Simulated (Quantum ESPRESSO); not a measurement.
# Simulated XPS, UPS and emission spectra of TlBr, part 6 of 17

Aim: the valence spectrum of TlBr from He I to hard X-rays, and which orbitals make each feature.

Quantum ESPRESSO 7.5; DFT, PBE, plane waves, ultrasoft GBRV pseudopotentials, scalar-relativistic (the session's first sound run).

So far. Step 5 (The base run: bands): On this path the gap is direct, 1.86 eV, with the valence top at X and the conduction bottom at X. Step 6 (With spin–orbit coupling: self-consistent run): The run ends at a pressure of 1.04 GPa.

### Step 7. With spin–orbit coupling: levels for the DOS

Level of this step: DFT, PBE, plane waves, norm-conserving PseudoDojo pseudopotentials, with spin-orbit coupling (Quantum ESPRESSO).

The levels for the density of states are solved on the fixed potential, without another SCF cycle.

nscf.in

```
&control
  calculation = 'nscf'
  prefix = 'pes'
  outdir = './tmp'
  pseudo_dir = './pp'
  verbosity = 'high'
/
&system
  ibrav = 0
  nat = 2
  ntyp = 2
  ecutwfc = 62.0
  ecutrho = 248.0
  occupations = 'smearing'
  nbnd = 36
  smearing = 'fd'
  degauss = 0.00147
  noncolin = .true.
  lspinorb = .true.
/
&electrons
  conv_thr = 1.2e-08
  mixing_beta = 0.5
  electron_maxstep = 120
  diago_full_acc = .true.
/
ATOMIC_SPECIES
Tl 204.3800 Tl.upf
Br 79.9040 Br.upf
CELL_PARAMETERS angstrom
 3.980000000 0.000000000 0.000000000
 0.000000000 3.980000000 0.000000000
 0.000000000 0.000000000 3.980000000
ATOMIC_POSITIONS crystal
Tl 0.000000000 0.000000000 0.000000000
Br 0.500000000 0.500000000 0.500000000
K_POINTS automatic
10 10 10 0 0 0
```

The run is started by

```bash
$ OMP_NUM_THREADS=1 mpirun -n 4 pw.x -nk 4 -in nscf.in > nscf.out
```

What it wrote:

```text
[banner, memory and clock lines left out]
Program PWSCF v.7.5 starts

          URL

     Atomic positions and unit cell read from directory:
     ./tmp/pes.save/

     Message from routine setup:
     using ibrav=0 with symmetry is DISCOURAGED, use correct ibrav instead

     G-vector sticks info

     bravais-lattice index     =            0
     lattice parameter (alat)  =       7.5211  a.u.
     unit-cell volume          =     425.4473 (a.u.)^3
     number of atoms/cell      =            2
     number of atomic types    =            2
     number of electrons       =        20.00
     number of Kohn-Sham states=           36
     kinetic-energy cutoff     =      62.0000  Ry
     charge density cutoff     =     248.0000  Ry
     Exchange-correlation= PBE
                           (   1   4   3   4   0   0   0)
     Non magnetic calculation with spin-orbit

     celldm(1)=   7.521110  celldm(2)=   0.000000  celldm(3)=   0.000000
     celldm(4)=   0.000000  celldm(5)=   0.000000  celldm(6)=   0.000000

     crystal axes: (cart. coord. in units of alat)
               a(1) = (   1.000000   0.000000   0.000000 )
               a(2) = (   0.000000   1.000000   0.000000 )
               a(3) = (   0.000000   0.000000   1.000000 )

     reciprocal axes: (cart. coord. in units 2 pi/alat)
               b(1) = (  1.000000  0.000000  0.000000 )
               b(2) = (  0.000000  1.000000  0.000000 )
               b(3) = (  0.000000  0.000000  1.000000 )

     PseudoPot. # 1 for Tl read from file:
     ./pp/Tl.upf
     Pseudo is Norm-conserving + core correction, Zval = 13.0
     Generated using ONCVPSP code by D. R. Hamann
     Using radial grid of 2130 points, 10 beta functions with:
                l(1) =   0
                l(2) =   0
                l(3) =   1
                l(4) =   1
                l(5) =   1
                l(6) =   1
                l(7) =   2
                l(8) =   2
                l(9) =   2
               l(10) =   2

     PseudoPot. # 2 for Br read from file:
     ./pp/Br.upf
     Pseudo is Norm-conserving + core correction, Zval =  7.0
     Generated using ONCVPSP code by D. R. Hamann
     Using radial grid of 1110 points, 10 beta functions with:
                l(1) =   0
                l(2) =   0
                l(3) =   1
                l(4) =   1
                l(5) =   1
                l(6) =   1
                l(7) =   2
                l(8) =   2
                l(9) =   2
               l(10) =   2

     atomic species   valence    mass     pseudopotential
     Tl               13.00   204.38000     Tl( 1.00)
     Br                7.00    79.90400     Br( 1.00)

     48 Sym. Ops., with inversion, found

                                    s                        frac. trans.

      isym =  1     identity

 cryst.   s( 1) = (     1          0          0      )
                  (     0          1          0      )
                  (     0          0          1      )

 cart.    s( 1) = (  1.0000000  0.0000000  0.0000000 )
                  (  0.0000000  1.0000000  0.0000000 )
                  (  0.0000000  0.0000000  1.0000000 )

      isym =  2     180 deg rotation - cart. axis [0,0,1]

 cryst.   s( 2) = (    -1          0          0      )
                  (     0         -1          0      )
                  (     0          0          1      )

 cart.    s( 2) = ( -1.0000000  0.0000000  0.0000000 )
                  (  0.0000000 -1.0000000  0.0000000 )
                  (  0.0000000  0.0000000  1.0000000 )

      isym =  3     180 deg rotation - cart. axis [0,1,0]

 cryst.   s( 3) = (    -1          0          0      )
                  (     0          1          0      )
                  (     0          0         -1      )

 cart.    s( 3) = ( -1.0000000  0.0000000  0.0000000 )
                  (  0.0000000  1.0000000  0.0000000 )
                  (  0.0000000  0.0000000 -1.0000000 )

      isym =  4     180 deg rotation - cart. axis [1,0,0]

 cryst.   s( 4) = (     1          0          0      )
                  (     0         -1          0      )
                  (     0          0         -1      )

 cart.    s( 4) = (  1.0000000  0.0000000  0.0000000 )
                  (  0.0000000 -1.0000000  0.0000000 )
                  (  0.0000000  0.0000000 -1.0000000 )

      isym =  5     180 deg rotation - cart. axis [1,1,0]

 cryst.   s( 5) = (     0          1          0      )
[...]
cart.    s( 5) = (  0.0000000  1.0000000  0.0000000 )
[...]
isym =  6     180 deg rotation - cart. axis [1,-1,0]

 cryst.   s( 6) = (     0         -1          0      )
[...]
cart.    s( 6) = (  0.0000000 -1.0000000  0.0000000 )
[...]
isym =  7      90 deg rotation - cart. axis [0,0,-1]

 cryst.   s( 7) = (     0         -1          0      )
[...]
cart.    s( 7) = (  0.0000000  1.0000000  0.0000000 )
[...]
isym =  8      90 deg rotation - cart. axis [0,0,1]

 cryst.   s( 8) = (     0          1          0      )
[...]
cart.    s( 8) = (  0.0000000 -1.0000000  0.0000000 )
[...]
isym =  9     180 deg rotation - cart. axis [1,0,1]

 cryst.   s( 9) = (     0          0          1      )
[...]
cart.    s( 9) = (  0.0000000  0.0000000  1.0000000 )
[...]
isym = 10     180 deg rotation - cart. axis [-1,0,1]

 cryst.   s(10) = (     0          0         -1      )
[...]
cart.    s(10) = (  0.0000000  0.0000000 -1.0000000 )
[...]
isym = 11      90 deg rotation - cart. axis [0,1,0]

 cryst.   s(11) = (     0          0         -1      )
[...]
cart.    s(11) = (  0.0000000  0.0000000  1.0000000 )
[...]
isym = 12      90 deg rotation - cart. axis [0,-1,0]

 cryst.   s(12) = (     0          0          1      )
[...]
cart.    s(12) = (  0.0000000  0.0000000 -1.0000000 )
[...]
isym = 13     180 deg rotation - cart. axis [0,1,1]

 cryst.   s(13) = (    -1          0          0      )
[...]
cart.    s(13) = ( -1.0000000  0.0000000  0.0000000 )
[...]
isym = 14     180 deg rotation - cart. axis [0,1,-1]

 cryst.   s(14) = (    -1          0          0      )
[...]
cart.    s(14) = ( -1.0000000  0.0000000  0.0000000 )
[...]
isym = 15      90 deg rotation - cart. axis [-1,0,0]

 cryst.   s(15) = (     1          0          0      )
[...]
End of band structure calculation

          k = 0.0000 0.0000 0.0000 (  3431 PWs)   bands (ev):

    -8.4314  -8.4314  -5.9364  -5.9364  -5.9364  -5.9364  -3.7878  -3.7878
    -3.7878  -3.7878  -3.6685  -3.6685   0.7080   0.7080   3.6265   3.6265
     4.1821   4.1821   4.1821   4.1821  11.0055  11.0055  12.3570  12.3570
    12.3570  12.3570  13.1589  13.1589  13.1589  13.1589  16.5010  16.5010
    18.7583  18.7583  18.7583  18.7583

     occupation numbers
     1.0000   1.0000   1.0000   1.0000   1.0000   1.0000   1.0000   1.0000
     1.0000   1.0000   1.0000   1.0000   1.0000   1.0000   1.0000   1.0000
     1.0000   1.0000   1.0000   1.0000   0.0000   0.0000   0.0000   0.0000
     0.0000   0.0000   0.0000   0.0000   0.0000   0.0000   0.0000   0.0000
     0.0000   0.0000   0.0000   0.0000

          k = 0.0000 0.0000 0.1000 (  3511 PWs)   bands (ev):

    -8.4103  -8.4103  -5.9367  -5.9367  -5.9342  -5.9342  -3.7880  -3.7880
    -3.7828  -3.7828  -3.6730  -3.6730   0.6180   0.6180   3.6803   3.6803
     4.2254   4.2254   4.2281   4.2281  10.6311  10.6311  12.1265  12.1265
    12.4201  12.4201  12.9971  12.9971  13.3556  13.3556  17.1090  17.1090
    18.5520  18.5520  18.6442  18.6442

     occupation numbers
     1.0000   1.0000   1.0000   1.0000   1.0000   1.0000   1.0000   1.0000
     1.0000   1.0000   1.0000   1.0000   1.0000   1.0000   1.0000   1.0000
     1.0000   1.0000   1.0000   1.0000   0.0000   0.0000   0.0000   0.0000
     0.0000   0.0000   0.0000   0.0000   0.0000   0.0000   0.0000   0.0000
     0.0000   0.0000   0.0000   0.0000

          k = 0.0000 0.0000 0.2000 (  3523 PWs)   bands (ev):

[...]
18.1444  18.1444  18.4951  18.4951

     occupation numbers
[...]
0.0000   0.0000   0.0000   0.0000

          k = 0.0000 0.0000 0.3000 (  3507 PWs)   bands (ev):

[...]
18.5104  18.5104  18.8755  18.8755

     occupation numbers
[...]
0.0000   0.0000   0.0000   0.0000

          k = 0.0000 0.0000 0.4000 (  3511 PWs)   bands (ev):

[...]
18.9312  18.9312  18.9941  18.9941

     occupation numbers
[...]
0.0000   0.0000   0.0000   0.0000

          k = 0.0000 0.0000-0.5000 (  3514 PWs)   bands (ev):

[...]
18.9472  18.9472  19.3807  19.3807

     occupation numbers
[...]
0.0000   0.0000   0.0000   0.0000

          k = 0.0000 0.1000 0.1000 (  3535 PWs)   bands (ev):

[...]
18.0667  18.0667  18.5764  18.5764

     occupation numbers
[...]
0.0000   0.0000   0.0000   0.0000

          k = 0.0000 0.1000 0.2000 (  3519 PWs)   bands (ev):

[...]
17.7297  17.7297  18.5382  18.5382

     occupation numbers
[...]
0.0000   0.0000   0.0000   0.0000

          k = 0.0000 0.1000 0.3000 (  3520 PWs)   bands (ev):

[...]
occupation numbers
[...]
k = 0.0000 0.1000 0.4000 (  3509 PWs)   bands (ev):

[...]
occupation numbers
[...]
k = 0.0000 0.1000-0.5000 (  3502 PWs)   bands (ev):

[...]
occupation numbers
[...]
k = 0.0000 0.2000 0.2000 (  3509 PWs)   bands (ev):

[...]
occupation numbers
[...]
k = 0.0000 0.2000 0.3000 (  3517 PWs)   bands (ev):

[...]
occupation numbers
[...]
k = 0.0000 0.2000 0.4000 (  3506 PWs)   bands (ev):

[...]
occupation numbers
[...]
k = 0.0000 0.2000-0.5000 (  3496 PWs)   bands (ev):

[...]
occupation numbers
[...]
k = 0.0000 0.3000 0.3000 (  3515 PWs)   bands (ev):

[...]
occupation numbers
[...]
k = 0.0000 0.3000 0.4000 (  3503 PWs)   bands (ev):

[...]
k = 0.0000 0.3000-0.5000 (  3510 PWs)   bands (ev):

[...]
k = 0.0000 0.4000 0.4000 (  3512 PWs)   bands (ev):

[...]
k = 0.0000 0.4000-0.5000 (  3502 PWs)   bands (ev):

[...]
k = 0.0000-0.5000-0.5000 (  3532 PWs)   bands (ev):

[...]
k = 0.1000 0.1000 0.1000 (  3548 PWs)   bands (ev):

[...]
k = 0.1000 0.1000-0.5000 (  3500 PWs)   bands (ev):

[...]
k = 0.1000 0.2000-0.5000 (  3494 PWs)   bands (ev):

[...]
k = 0.1000 0.3000-0.5000 (  3504 PWs)   bands (ev):

[...]
k = 0.1000 0.4000-0.5000 (  3510 PWs)   bands (ev):

[...]
k = 0.1000-0.5000-0.5000 (  3504 PWs)   bands (ev):

[...]
k = 0.2000 0.2000 0.4000 (  3502 PWs)   bands (ev):

[...]
k = 0.2000 0.2000-0.5000 (  3500 PWs)   bands (ev):

[...]
k = 0.2000 0.3000 0.3000 (  3515 PWs)   bands (ev):

[...]
k = 0.2000 0.3000 0.4000 (  3497 PWs)   bands (ev):

[...]
k = 0.2000 0.3000-0.5000 (  3500 PWs)   bands (ev):

[...]
k = 0.2000 0.4000 0.4000 (  3510 PWs)   bands (ev):

[...]
k = 0.2000 0.4000-0.5000 (  3502 PWs)   bands (ev):

[...]
k = 0.2000-0.5000-0.5000 (  3500 PWs)   bands (ev):

[...]
k = 0.3000 0.3000 0.3000 (  3512 PWs)   bands (ev):

[...]
k = 0.3000 0.3000 0.4000 (  3501 PWs)   bands (ev):

[...]
k = 0.3000 0.3000-0.5000 (  3516 PWs)   bands (ev):

[...]
occupation numbers
[...]
k = 0.3000 0.4000 0.4000 (  3508 PWs)   bands (ev):

[...]
occupation numbers
[...]
k = 0.3000 0.4000-0.5000 (  3498 PWs)   bands (ev):

[...]
occupation numbers
[...]
k = 0.3000-0.5000-0.5000 (  3488 PWs)   bands (ev):

[...]
occupation numbers
[...]
k = 0.4000 0.4000 0.4000 (  3482 PWs)   bands (ev):

[...]
21.0376  21.0376  21.8496  21.8496

     occupation numbers
[...]
0.0000   0.0000   0.0000   0.0000

          k = 0.4000 0.4000-0.5000 (  3502 PWs)   bands (ev):

[...]
21.4006  21.4006  21.9113  21.9113

     occupation numbers
[...]
0.0000   0.0000   0.0000   0.0000

          k = 0.4000-0.5000-0.5000 (  3496 PWs)   bands (ev):

[...]
21.6168  21.6168  21.8767  21.8767

     occupation numbers
[...]
0.0000   0.0000   0.0000   0.0000

          k =-0.5000-0.5000-0.5000 (  3544 PWs)   bands (ev):

    -7.8972  -7.8972  -5.9217  -5.9217  -5.9217  -5.9217  -3.8390  -3.8390
    -3.6934  -3.6934  -3.6934  -3.6934   2.6140   2.6140   3.1484   3.1484
     3.5160   3.5160   3.5160   3.5160   6.6153   6.6153   7.8051   7.8051
     7.8051   7.8051  17.9954  17.9954  18.2153  18.2153  18.2153  18.2153
    21.7058  21.7058  21.7326  21.7326

     occupation numbers
     1.0000   1.0000   1.0000   1.0000   1.0000   1.0000   1.0000   1.0000
     1.0000   1.0000   1.0000   1.0000   1.0000   1.0000   1.0000   1.0000
     1.0000   1.0000   1.0000   1.0000   0.0000   0.0000   0.0000   0.0000
     0.0000   0.0000   0.0000   0.0000   0.0000   0.0000   0.0000   0.0000
     0.0000   0.0000   0.0000   0.0000

     the Fermi energy is     5.7792 ev
     (compare with:     5.7631 eV, computed in scf)

     XML data file, pseudopotentials, collected wavefunctions

                                        0.00s GPU  (     823 calls)
```

Wall time 53 s (4 MPI ranks of Arm Neoverse V1, shared host).

This step gave:

| Property | Result |
| --- | --- |
| Fermi energy | 5.779 eV |

[end of part 6 of 17]

[Logs are printed without paths, hosts, clocks, repeated set-up lines and the standing remarks that a program may print on its own settings, such as how far it seeks lower states.]

[Hosts, paths, dates, database ids (printed as entryN), source tags and the programs' standing remarks are cut or masked in the printed files.]

[Maps of the electrostatic potential energy from the unnamed code leave out the sawtooth potential of an applied field or a dipole correction, so their vacuum need not be flat; work functions include it.]

[Peak lists hold at most the 14 tallest peaks of each spectrum; further lines can be left out.]
